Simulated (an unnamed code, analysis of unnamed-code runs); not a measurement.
# Charge state +1 of V_O (F centre) in MgO (Fm-3m), part 2 of 2

Aim: the structure, spin and electronic states of V_O (F centre) in MgO (Fm-3m) with charge +1. The model is a cell of 64 host atoms with 1 O taken out.

unnamed code; plane-wave PAW DFT, LDA; relaxation and single points of a defect supercell at fixed charge in a uniform background.

So far: Set-up; Relaxation, LDA.

## (3) Levels and charges at this geometry

Level of this step: plane-wave PAW DFT, LDA; single point of a charged defect supercell on the structure relaxed with LDA (unnamed code).

This run also reports how far each state near the gap is spread, and the spin density at the nuclei.

File qp1_M1.point/input.yaml:

```yaml
crystal:
  checkpoint: "../qp1_M1.relax_smeared.run"
  host: checkpoint
total_charge: 1
basis:
  ecutwfc: 420
  xc_grid: 2
hamiltonian:
  xc: lda
kpoints:
  mp_grid: { grid: [1, 1, 1] }
magnetization:
  spin_polarized: true
  initial_magnetization: 1
  spin_locking: { lock_magnetization: hard }
scf:
  occupations: { method: fermi_dirac, width: 0.01 }
  max_iter: 80
output:
  forces: true
  eigenvalues: true
  charged_corrections:
    epsilon: 3.25
    static_epsilon: 10.37
    defect_position: [0.25, 0.5, 0.5]
  eigenstates: { localisation: true }
  populations: true
  efg: {}
  band_densities: [{ bands: [v1, v1] }, { bands: [c1, c1] }]
  write_density: true
  write_potential: true
  volumetric_format: npy
checkpoint:
  write: "../qp1_M1.point.run"
  compress: false
  write_wavefunctions: false
  write_every: 100000
```

Command:

```bash
$ dft run input.yaml --threads 4 --pin off --max-ram 7536MiB --backend cpu --events-out ev --progress --plain --runs-dir out
```

Numbers of over 12 decimals in the logs are rounded to 6 here.

The log of the run:

```text
[...]
Warning: the atoms were moved onto the symmetric positions of the space group found under crystal.symmetry.tolerance 1.0e-5 (fractional; [...]
crystal.checkpoint: the structure is that of <dir>, a `relax` run, at its step 5: its result, under lda at a charge of 1 e; 63 atoms read, 0 with a starting moment; no density is read with it (checkpoint.read); crystal.structure_sha256 for this input is
[...]
Crystal: 63 atoms, lattice volume = 575.587 Å³
Basis set: ecut = 420 eV, 11123 PW (Γ), exchange–correlation on 120×120×120 points (8 copies of the dense FFT grid, shifted against one another)
Bands: 316, of which v1, the nominal top of the filled ones, is band 253 counted from 1 (252 counted from 0)
Symmetry: 48 space group operations
[...]
k-points: 1
[...]
Starting moments: Σ|m| = 1 μB on 63 of 63 sites
[...]
SCF iter   1: F=—  HF=-78176.633889 eV  |F-HF|=—  |Δ(HF+E_count)|=         —  Δρ=3.79e-2 (↑3.47e-2 ↓3.79e-2)  dr2=1.62e1  dr2_m=7.21e-2  M=1.000 μB ∫|m|=1.017 μB  β_m=0.30  ethr=3.10e-3  ⟨swp⟩=6.0  Hψ=2702  notcnv=0  defer=10
[...]
SCF iter  10: F=-78172.787203 eV  HF=-78172.787203 eV  |F-HF|=8.75e-9  |Δ(HF+E_count)|=   2.42e-8  Δρ=6.91e-7 (↑6.84e-7 ↓6.91e-7)  dr2=1.19e-8  dr2_m=1.94e-11  M=1.000 μB ∫|m|=1.025 μB  ethr=1.98e-11  ⟨swp⟩=7.0  Hψ=3079  notcnv=0
SCF 1 converged in 10 iterations: F = -78172.787203 eV  dr2 = 1.19e-8
[...]
SCF converged after 10 iterations
Stability checked in part: among states of this total moment the steps that led to this state did not find it unstable. No probe was made; neither looks for a lower state of another moment (fixed_total_moment; see scf.lower_state_search)
Magnetization: 1.0000 μB (253.0000 up, 252.0000 down)
Absolute magnetization: 1.0249 μB (∫|ρ↑−ρ↓|, with the PAW one-centre terms)
[...]
Per-site moments (μB) at R_I (Å): [(0.000232545, 0.855633), (2.750934868365227e-5, 0.857408), (0.00108118, 0.852622), [... 60 left out ...]
Free energy (F): -78172.787203 eV
[...]
Internal energy: -78172.787203 eV  (E = F + TS)
E sigma→0 (E₀):  -78172.787203 eV
Fermi energy:    10.524992 (↑ 11.841185, ↓ 9.531486) eV
[...]
--- Forces (eV/Å), atoms counted from 1 ---
  atom   1  Mg    -0.00001044    -0.00000000    -0.00000000
  atom   2  Mg    -0.00008117    -0.00008117    -0.00008117
  [... 9 atoms left out ...]
  atom  12  Mg    -0.00000000     0.00059543     0.00000000
  [... 6 atoms left out ...]
  atom  19  Mg    -0.00000000    -0.00000000     0.00059543
  [... 4 atoms left out ...]
  atom  24  O     -0.00000000    -0.00033008     0.00033008
  atom  25  Mg     0.00059543     0.00000000     0.00000000
  [... 1 atom left out ...]
  atom  27  Mg    -0.00000000    -0.00000000    -0.00059543
  atom  28  Mg    -0.00000000    -0.00059543    -0.00000000
  atom  29  O      0.00033008     0.00000000    -0.00033008
  atom  30  O      0.00033008    -0.00033008     0.00000000
  atom  31  O      0.00000000    -0.00033008    -0.00033008
  [... 24 atoms left out ...]
  atom  56  Mg    -0.00059543    -0.00000000     0.00000000
  [... 7 atoms left out ...]
  max |Σ_I F_I| component: 4.13e-19 eV/Å
--- PAW observables at the nuclei: V_zz in 10²¹ V/m², potentials from the cell's mean, atoms counted from 1 ---
  [... 22 lines on atoms farther from the defect left out ...]
  atom  12  Mg V_zz =    +1.227398   η = 0.0000   by run symmetry: allowed
            electrostatic potential = -1104.300868 V   contact ρ = 7714.139367 e/Å³   contact ρ_s (e/Å³): all electrons +0.358614, valence +0.352802
  [... 12 lines on atoms farther from the defect left out ...]
  atom  19  Mg V_zz =    +1.227398   η = 0.0000   by run symmetry: allowed
[...]
atom  24  O  V_zz =    +1.163838   η = 0.4668   by run symmetry: allowed
[...]
atom  25  Mg V_zz =    +1.227398   η = 0.0000   by run symmetry: allowed
[...]
atom  27  Mg V_zz =    +1.227398   η = 0.0000   by run symmetry: allowed
[...]
atom  28  Mg V_zz =    +1.227398   η = 0.0000   by run symmetry: allowed
[...]
atom  29  O  V_zz =    +1.163838   η = 0.4668   by run symmetry: allowed
[...]
atom  30  O  V_zz =    +1.163838   η = 0.4668   by run symmetry: allowed
[...]
atom  31  O  V_zz =    +1.163838   η = 0.4668   by run symmetry: allowed
[...]
atom  56  Mg V_zz =    +1.227398   η = 0.0000   by run symmetry: allowed
[...]
--- Charged-cell corrections in eV (Makov–Payne, q = +1.000 e, ε = 3.250 of the electrons, 10.370 with the ions) ---
[...]
E_corr1          = +0.755625  (monopole, q²α_M/2εL)
  F Makov-Payne    = n/a  (the rows are of the electrons' constant alone; dft place-levels tells what screens the charge)
[...]
--- Band table (eV) ---
[...]
--- Löwdin populations: 63 sites ---
  site symbol       q [e]    m [muB]
     0     Mg      8.4711     0.0025
     1     Mg      8.4694     0.0001
  [... 9 atoms left out ...]
    11     Mg      8.5373     0.0712
  [... 6 atoms left out ...]
    18     Mg      8.5373     0.0712
  [... 4 atoms left out ...]
    23      O      7.3713     0.0180
    24     Mg      8.5373     0.0712
  [... 1 atom left out ...]
    26     Mg      8.5373     0.0712
    27     Mg      8.5373     0.0712
    28      O      7.3713     0.0180
    29      O      7.3713     0.0180
    30      O      7.3713     0.0180
  [... 24 atoms left out ...]
    55     Mg      8.5373     0.0712
  [... 7 atoms left out ...]
  spilling = 0.009818 (of n_electrons = 505.000000)
--- Band densities, each state counted as filled ---
  window                                       electrons  max residual (eV)  cut levels
  bands: [v1, v1]                    1.000000 + 1.000000             2.8e-4           0
  bands: [c1, c1]                    1.000000 + 1.000000             2.4e-4           0
```

Wall time 8.8 s (4 threads of Intel Xeon Platinum 8488C (Sapphire Rapids), shared host); peak memory 1.3 GiB; 31 s of CPU time.

The column dr2 measures how far the density is from self-consistency, as an energy; F and HF (Harris–Foulkes) agree once it is small.

From eigenstates.tsv, first k-point; energies on the run's zero. The participation number counts the atoms that a state is spread over, of 63; bands count from 0.

```tsv
spin	band	energy (eV)	occupation	participation	largest share on	share
down	246	7.481	1.00	19.0	O39	0.08
down	247	7.481	1.00	17.5	O5	0.09
down	248	7.481	1.00	18.2	O47	0.08
down	249	8.086	1.00	33.0	O38	0.04
down	250	8.086	1.00	33.0	O38	0.04
down	251	8.086	1.00	32.4	O46	0.05
down	252	10.966	0.00	14.5	Mg12	0.10
down	253	13.698	0.00	61.2	O38	0.02
down	254	15.399	0.00	14.1	Mg25	0.16
down	255	15.399	0.00	17.1	Mg19	0.12
down	256	15.399	0.00	17.2	Mg12	0.12
up	247	7.477	1.00	20.5	O6	0.09
up	248	7.477	1.00	20.7	O22	0.08
up	249	8.077	1.00	32.7	O38	0.04
up	250	8.077	1.00	32.7	O38	0.04
up	251	8.077	1.00	32.6	O46	0.04
up	252	10.084	1.00	13.9	Mg12	0.10
up	253	13.598	0.00	62.2	O38	0.02
up	254	14.950	0.00	12.5	Mg12	0.17
up	255	14.950	0.00	13.0	Mg25	0.16
up	256	14.950	0.00	12.2	Mg19	0.17
up	257	16.140	0.00	60.2	O39	0.02
```

Under LDA at the zone centre alone, the highest filled state is spin up, spread over 14 of 63 atoms, and the lowest empty one, 0.88 eV above it, is spin down, spread over 15 of 63 atoms.

Valence electrons by atom (Löwdin), nearest atoms first, with the excess over far atoms of the same element, which can also hold differences between inequivalent host sites (the log counts sites from 0):

```tsv
atom	distance from the centre (Å)	electrons	excess
Mg28	2.17	8.537	0.067
Mg25	2.17	8.537	0.067
Mg27	2.17	8.537	0.067
Mg19	2.18	8.537	0.067
Mg56	2.18	8.537	0.067
Mg12	2.18	8.537	0.067
O30	2.90	7.371	-0.002
O31	2.91	7.371	-0.002
```

The atoms' spheres hold 0.24 of the 1 μB, none over 0.02 μB.

Isotropic hyperfine couplings from the contact spin densities (Fermi contact term with core polarisation, no dipolar part), the largest:

```tsv
atom	isotope	distance from the centre (Å)	contact spin density (e/Å³)	A (MHz)
O8	17O	2.92	0.213	-19.1
O14	17O	2.91	0.213	-19.1
O16	17O	2.91	0.213	-19.1
O21	17O	2.91	0.213	-19.1
O24	17O	2.91	0.213	-19.1
O29	17O	2.91	0.213	-19.1
O30	17O	2.90	0.213	-19.1
O31	17O	2.91	0.213	-19.1
O45	17O	2.92	0.213	-19.1
O52	17O	2.91	0.213	-19.1
```

Spin density in the ac plane at fractional y = 0.500, through the centre, with atoms of Mg and O within 0.45 Å of it.

Ten even steps from '_' (-0.003 e/Å³) to '@' (0.085 e/Å³), each cell a mean:
```
______________________________________________
______________________________________________
______________________________________________
______________________________________________
________________________..__________________..
----________________::--..__________________..
==::____..____..____::==..____________________
______..::----::..____________________________
____..--++****++--..__________________________
__..--++##%%%%##++--..________________________
__..==**%%@@@@%%**==..________________________
__..==**%%@@@@%%##==..__..__________________..
__..--++##@@@@##**--..________________________
____::==++####**==::__________________________
____..::--==++--::..__________________________
::..____..::::....__..::______________________
++--________________--++______________________
....________________......__________________..
______________________________________________
______________________________________________
______________________________________________
______________________________________________
______________________________________________
```
Columns run along a (8.3 Å), rows up along c (8.3 Å). Atoms in or near the plane, at fractional coordinates: Mg at (0.00, 0.00), Mg at (0.25, 0.24), O at (0.00, 0.25), O at (0.25, 0.00), Mg at (0.99, 0.50), Mg at (0.25, 0.76), O at (0.00, 0.75), Mg at (0.50, 0.00), Mg at (0.75, 0.25), O at (0.50, 0.25), O at (0.75, 0.00), Mg at (0.51, 0.50), Mg at (0.75, 0.75), O at (0.50, 0.75) and more.

Electrostatic potential energy in the ac plane at fractional y = 0.500, through the centre, with atoms of Mg and O within 0.45 Å of it. With pseudopotentials it is smooth inside the atoms' cores, unlike the true potential.

Values in eV, 12 rows by 16 columns, each cell a mean:
```
-36  -4   9 -12 -20   4   5 -24 -37  -5   9 -12 -20   4   4 -26
  6  10   9   1  -2   7  10   8   6  10  10   4   2   8  10   8
-33  -2   2 -45 -59 -12   6 -22 -31   1   2 -41 -55 -10   7 -19
-22   3   6 -19 -29  -1   8 -14 -21   4   5 -25 -36  -4   9 -11
  3   9  10   9   9  10  10   5   1   7  10   7   5  10   9   3
-47  -5  10  11  11  11   4 -30 -55 -18   6 -22 -32  -1  -3 -46
-32   0  10  11  11  11   6 -18 -39 -10   8 -12 -20   4   1 -31
  5  10  10   6   5   9  11   7   4   9  10   5   3   8  10   7
-35  -2   4 -34 -46  -7   6 -24 -33   0   3 -39 -53  -9   7 -21
-19   3   4 -33 -46  -7   8 -11 -18   5   5 -27 -39  -4   9  -9
  2   8  10   5   3   9   9   4   2   8  10   7   5  10   9   4
-52  -9   7 -22 -32   0   3 -37 -52 -11   7 -22 -32   0   2 -39
```
Columns run along a (8.3 Å; values clipped at the 3rd and 97th percentile), rows up along c (8.3 Å). Atoms in or near the plane, at fractional coordinates: Mg at (0.00, 0.00), Mg at (0.25, 0.24), O at (0.00, 0.25), O at (0.25, 0.00), Mg at (0.99, 0.50), Mg at (0.25, 0.76), O at (0.00, 0.75), Mg at (0.50, 0.00), Mg at (0.75, 0.25), O at (0.50, 0.25), O at (0.75, 0.00), Mg at (0.51, 0.50), Mg at (0.75, 0.75), O at (0.50, 0.75) and more.

Valence density in the ac plane at fractional y = 0.500, through the centre, with atoms of Mg and O within 0.45 Å of it. It is the smooth field of the valence electrons, not physical close to the nuclei.

Ten steps, logarithmic in the rise over the least value, from '0' (0 e/Å³) to '9' (27 e/Å³), each cell a mean:
```
85124664215873135653137
42012442101431013431003
11001111000110001110001
32101441012331002320013
64214885124653116862135
75315996135764137983146
64212663124653115761135
32100110012331001210013
11000000001110001110001
41000000001441013432014
84000000004885135653148
95000000005996136763159
63000000002663124542126
10000000000110012221001
21000000001221001110012
54201441013542103541124
65314885125664127973136
65315996125664127973136
43102663013442103541024
21000220001211001110011
21001221000210012321001
74113553103762124542126
97224665216984136763148
```
Columns run along a (8.3 Å), rows up along c (8.3 Å). Atoms in or near the plane, at fractional coordinates: Mg at (0.00, 0.00), Mg at (0.25, 0.24), O at (0.00, 0.25), O at (0.25, 0.00), Mg at (0.99, 0.50), Mg at (0.25, 0.76), O at (0.00, 0.75), Mg at (0.50, 0.00), Mg at (0.75, 0.25), O at (0.50, 0.25), O at (0.75, 0.00), Mg at (0.51, 0.50), Mg at (0.75, 0.75), O at (0.50, 0.75) and more.

From the caveats of place-levels on the LDA run of this state at the zone centre alone, each cut to its opening words:

- charge +1 (1 μB): its only k-point is the zone centre, where a defect's energies can be off by tenths of an eV or more

## (4) Summary of results

- charge: +1
- total moment: 1.00 μB, locked in the input
- energy gained in the first finished relaxation of this state as set up: 1.53 eV, from the randomly displaced start
- largest displacement from the ideal sites: 0.09 Å
- atoms nearest to the centre: Mg 2.17, Mg 2.17, Mg 2.17, Mg 2.18, Mg 2.18, Mg 2.18 Å
- correction by place-levels, image charge and alignment (LDA): 0.08 eV
- highest filled state at the first k-point: spin up, spread over 14 of 63 atoms
- lowest empty state at the first k-point: 0.88 eV above it, spin down, spread over 15 of 63 atoms
- largest contact hyperfine coupling: -19.1 MHz (17O, O8)

In words: At charge +1 the cell relaxes by 1.53 eV from its start (a figure that depends in part on that start) in its first finished relaxation; after the last one (LDA) atoms stand up to 0.09 Å from the ideal sites; at the first k-point the highest filled state is spread over 14 of 63 atoms and the lowest empty one lies 0.88 eV above it. place-levels (LDA) holds charge +1 at 1 μB, and puts (+1/0) at 2.39 eV above the valence top, with a gap of 5.02 eV. The energy fell by 1.526 eV from the randomly displaced start; against the sites as typed, Mg12 ends farthest off, by 0.09 Å, once the mean shift is taken out. Against a neutral run at the same places, place-levels reads the difference in charge as narrow (1.31 Å where it is widest against the cell, wide from 1.44 Å); the carrier so read can be that of either run. Limits: sampling at the zone centre alone can move energies of charged and open-shell states by tenths of an eV or more in cells of this size; the images are only 8.3 Å apart; LDA makes the gap too small and tends to spread out bound carriers.

[Logs are printed without paths, hosts, clocks, repeated set-up lines and the standing remarks that a program may print on its own settings, such as how far it seeks lower states.]

[Hosts, paths, dates, database ids (printed as entryN), source tags and the programs' standing remarks are cut or masked in the printed files.]

[A defect's name tells the site on which it was built; relaxed atoms can leave that site.]

[For some hosts the program warned that the k-mesh of the response run may be too coarse for force constants and the static dielectric constant; such warnings are not shown here.]
